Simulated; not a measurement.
# Dielectric function and optical constants of Cs2HgSe2, part 2 of 2

Aim: the dielectric function of Cs2HgSe2, and the optical constants that follow from it.

DFT, PBE, plane-wave PAW, default files, scalar-relativistic, independent-particle optical response without local fields.

So far, electronic dielectric constant ε∞, mean over x, y and z (by symmetry where fewer were run): step 3 (spectrum) 4.99.

### Step 4. Static response with local fields

A static field by perturbation theory: the induced potential is included, and the Born charges come with it.

This step: DFT, PBE, plane-wave PAW, default files, scalar-relativistic, static field response by perturbation theory with local fields.

Input file input.yaml:

```yaml
crystal:
  lattice:
    - [8.1849, 0.0, 0.0]
    - [0.0, 10.3302, 0.0]
    - [0.0, 0.0, 4.7112]
  atoms:
    - { symbol: Hg, position: [0.0, 0.0, 0.0] }
    - { symbol: Hg, position: [0.5, 0.5, 0.0] }
    - { symbol: Cs, position: [0.10778, 0.33311, 0.5] }
    - { symbol: Cs, position: [0.89222, 0.66689, 0.5] }
    - { symbol: Cs, position: [0.60778, 0.16689, 0.5] }
    - { symbol: Cs, position: [0.39222, 0.83311, 0.5] }
    - { symbol: Se, position: [0.26975, 0.09445, 0.0] }
    - { symbol: Se, position: [0.73025, 0.90555, 0.0] }
    - { symbol: Se, position: [0.76975, 0.40555, 0.0] }
    - { symbol: Se, position: [0.23025, 0.59445, 0.0] }
kpoints:
  mp_grid: { grid: [3, 3, 5] }
scf:
  occupations: { method: fixed }
hamiltonian:
  xc: pbe
  pseudopotentials: { kind: paw }
dielectric: {}
```

On the command line:

```
> dft run input.yaml --threads 4 --pin off --max-ram 8192MiB --backend cpu --events-out ev --progress --plain --runs-dir out
```

Numbers of over 12 decimals in the logs are rounded to 6 here.

The program printed:

```text
[...]
Crystal: 10 atoms, lattice volume = 398.340 Å³
Basis set: ecut = 420 eV, 7743 PW (Γ), exchange–correlation on 120×144×64 points (8 copies of the dense FFT grid, shifted against one another)
Bands: 84, of which v1, the nominal top of the filled ones, is band 70 counted from 1 (69 counted from 0)
Symmetry: 8 space group operations
k-points: 23 of 45 (irreducible under 1 space group operation, time reversal used)
[...]
SCF iter   1: F=—  HF=-72195.091042 eV  |F-HF|=—  |Δ(HF+E_count)|=         —  Δρ=6.25e-4  dr2=1.21e-3  ethr=1.77e-3  ⟨swp⟩=5.1  Hψ=6471  notcnv=0  defer=269
[...]
SCF iter  10: F=-72195.094597 eV  HF=-72195.094597 eV  |F-HF|=4.37e-11  |Δ(HF+E_count)|=  1.46e-11  Δρ=4.13e-8  dr2=1.04e-11  ethr=1.00e-12  ⟨swp⟩=12.8  Hψ=9161  notcnv=0
SCF 1 converged in 10 iterations: F = -72195.094597 eV  dr2 = 1.04e-11
[...]
DFPT response loops at Γ: preconditioner auto → Resta (q_TF=auto, 2.292 Å⁻¹)  ε∞=5.5 (no band partly filled); β = 1.00, the filter's whole step (`scf.mixing.beta` (0.50) is not read by the response loops at its default; to damp them type it under 1.00, their step now; it binds the ground state too); Broyden in place of MSR1
── the response to a field inside a basis, on 6×4×8 k-points: an SCF that follows is theirs, and a resumed run solves both again ──
Bands: 71, of which v1, the nominal top of the filled ones, is band 70 counted from 1 (69 counted from 0)
k-points: 24 of 192
[...]
Eigensolver: Dense (24 Hₖ)
SCF iter   1: F=—  HF=-72194.756894 eV  |F-HF|=—  |Δ(HF+E_count)|=         —  Δρ=4.03e-4  dr2=2.60e-4  ethr=1.00e-1
[...]
SCF iter   5: F=-72194.757061 eV  HF=-72194.757061 eV  |F-HF|=1.71e-8  |Δ(HF+E_count)|=   5.09e-7  Δρ=3.29e-6  dr2=6.65e-8  ethr=3.18e-10
SCF 1 converged in 5 iterations: F = -72194.757061 eV  dr2 = 6.65e-8
[...]
SCF converged after 10 iterations
Free energy (F): -72195.094597 eV
[...]
Internal energy: -72195.094597 eV  (E = F + TS)
E sigma→0 (E₀):  -72195.094597 eV
Fermi energy:    5.265645 eV
[...]
--- Band table (eV; the first three rows and the last of 23) ---
  k-point 0: bands = [... 66 lower, 4.9182, 5.0731, 5.1984, 5.2333, 7.2648, 8.1194, 8.3838, 8.9609, ... 10 higher]
  k-point 1: bands = [... 66 lower, 4.7342, 4.8732, 5.0151, 5.0192, 7.5654, 8.1880, 8.2219, 9.0846, ... 10 higher]
  k-point 2: bands = [... 66 lower, 4.5981, 4.7275, 4.7603, 4.8984, 7.9362, 8.0834, 8.2605, 8.3358, ... 10 higher]
  k-point 22: bands = [... 66 lower, 4.9895, 5.0110, 5.0754, 5.1071, 7.8986, 8.1209, 8.4615, 8.7400, ... 10 higher]
--- Dielectric response (ions clamped): 3 representative field directions + reference, inside a basis on a mesh of 192 k-points (Σ response iterations 18) ---
  ε∞ (high-frequency dielectric tensor):
        5.010038     0.000000     0.000000
        0.000000     3.905679     0.000000
        0.000000     0.000000     3.566756
  Born effective charges Z* (e; rows j = field, columns β = displacement):
    site 0:
         2.00289    0.93066    0.00000
         0.92883    0.39266    0.00000
         0.00000    0.00000   -0.15737
    site 1:
         2.00289   -0.93066    0.00000
        -0.92883    0.39266    0.00000
         0.00000    0.00000   -0.15737
    site 2:
         1.18526    0.17369    0.00000
        -0.21425    1.30080    0.00000
         0.00000    0.00000    1.35038
    site 3:
         1.18526    0.17369    0.00000
        -0.21425    1.30080    0.00000
         0.00000    0.00000    1.35038
    site 4:
         1.18526   -0.17369    0.00000
         0.21425    1.30080    0.00000
         0.00000    0.00000    1.35038
    site 5:
         1.18526   -0.17369    0.00000
         0.21425    1.30080    0.00000
         0.00000    0.00000    1.35038
    site 6:
        -2.18671   -0.31414    0.00000
        -0.43387   -1.49713    0.00000
         0.00000    0.00000   -1.27170
    site 7:
        -2.18671   -0.31414    0.00000
        -0.43387   -1.49713    0.00000
         0.00000    0.00000   -1.27170
    site 8:
        -2.18671    0.31414    0.00000
         0.43387   -1.49713    0.00000
         0.00000    0.00000   -1.27170
    site 9:
        -2.18671    0.31414    0.00000
         0.43387   -1.49713    0.00000
         0.00000    0.00000   -1.27170
  Z* charge neutrality: 8.431e-3 e pre-enforcement
  solved inside a basis spanned on kpoints, on 6×4×8 k-points, taken by the longest dipole's decay: ε∞ is read to err by 2.5e-2, Z* by 1.2e-1 e (field_mesh: kpoints solves on kpoints); Z* is corrected for what the basis lacks
```

Elapsed: 3.6 min, on 4 threads of Arm Neoverse V2, shared host; peak memory 3.9 GiB.

This step gave:

```
electronic dielectric constant ε∞, mean over x, y and z (by symmetry where fewer were run) : 4.161
```

ε∞ with local fields:

```
5.01 0.00 0.00
0.00 3.91 0.00
0.00 0.00 3.57
```

Diagonal elements. Born, by row:

```tsv
atom	Z*xx (e)	Z*yy (e)	Z*zz (e)
Hg1	2.003	0.393	-0.157
Hg2	2.003	0.393	-0.157
Cs3	1.185	1.301	1.35
Cs4	1.185	1.301	1.35
Cs5	1.185	1.301	1.35
Cs6	1.185	1.301	1.35
Se7	-2.187	-1.497	-1.272
Se8	-2.187	-1.497	-1.272
Se9	-2.187	-1.497	-1.272
Se10	-2.187	-1.497	-1.272
```

Mean Born charges are Hg +0.75, Cs +1.28 and Se -1.65, against formal valences of +2, +1 and -2. They are far from isotropic: Se has -2.19, -1.50 and -1.27 along x, y and z.

### Step 5. Results

| Property | Result |
| --- | --- |
| gap on the path | 2.00 eV |
| least direct gap on the path | 2.03 eV |
| electronic dielectric constant ε∞, mean over x, y and z (by symmetry where fewer were run) (independent particles) | 4.99 |
| absorption onset, first axis (α over 10⁴ cm⁻¹, or the direct gap if that lies higher) | 2.43 eV |
| main peak of Im epsilon, first axis | 4.20 eV |
| photocurrent from vertical transitions in a film 500 nm thick on a perfect mirror (two passes), AM1.5G, no front reflection, all carriers collected | 7.92 mA/cm² |
| electronic dielectric constant ε∞, mean over x, y and z (by symmetry where fewer were run) (static response with local fields) | 4.16 |

In words: At this level (PBE, independent particles) Cs2HgSe2 has a mean ε∞ = 4.99 (4.16 with local fields) and n = 2.57 at 1550 nm (E ∥ x); absorption sets in near 2.4 eV, and Im ε peaks at 4.2 eV (E ∥ x). The gap on the path, 2.00 eV, is indirect by a hair: the least direct gap lies 33 meV higher. The absorption coefficient passes 10⁴ cm⁻¹ only at 2.43 eV, 0.40 eV above the least direct gap: the lowest transitions are weak or forbidden for this polarisation, or few states take part. Distinct maxima of Im ε, read by a parabola through the highest points, lie at 3.11 eV (8.6) and 4.20 eV (18) for E ∥ x. The static values by axis are 6.39 (x), 4.56 (y), 4.02 (z). The f-sum over the summed bands holds 75.0 of the cell's 140 electrons outside the frozen cores, 72 of which lie in bands more than 12 eV below the Fermi level, whose transitions come at higher energies. Up to 14 eV the strength has a mean oscillator energy of 5.6 eV, well above the main peak, so higher transitions carry much of it. A film 1 µm thick would pass 47 % of daylight and look yellow in transmission (x = 0.497, y = 0.484). A larger true gap would move the edge to shorter wavelengths and change the colour. With local fields and the functional's kernel the static response is 4.16 against 4.99 for independent particles (-17 %). In the base spectrum excitons and phonon-assisted transitions are missing, and so are local fields; PBE gaps are as a rule too small, which pulls the onset down and ε∞ up, while the missing spin-orbit coupling works the other way with such heavy atoms. In the base run ε includes the program's bounded estimate of what the bands above those summed add. Spin-orbit coupling is left out although heavy atoms are present.

[Logs are printed without paths, hosts, clocks, repeated set-up lines and the standing remarks that a program may print on its own settings, such as how far it seeks lower states.]

[Hosts, paths, dates, database ids (printed as entryN), source tags and the programs' standing remarks are cut or masked in the printed files.]
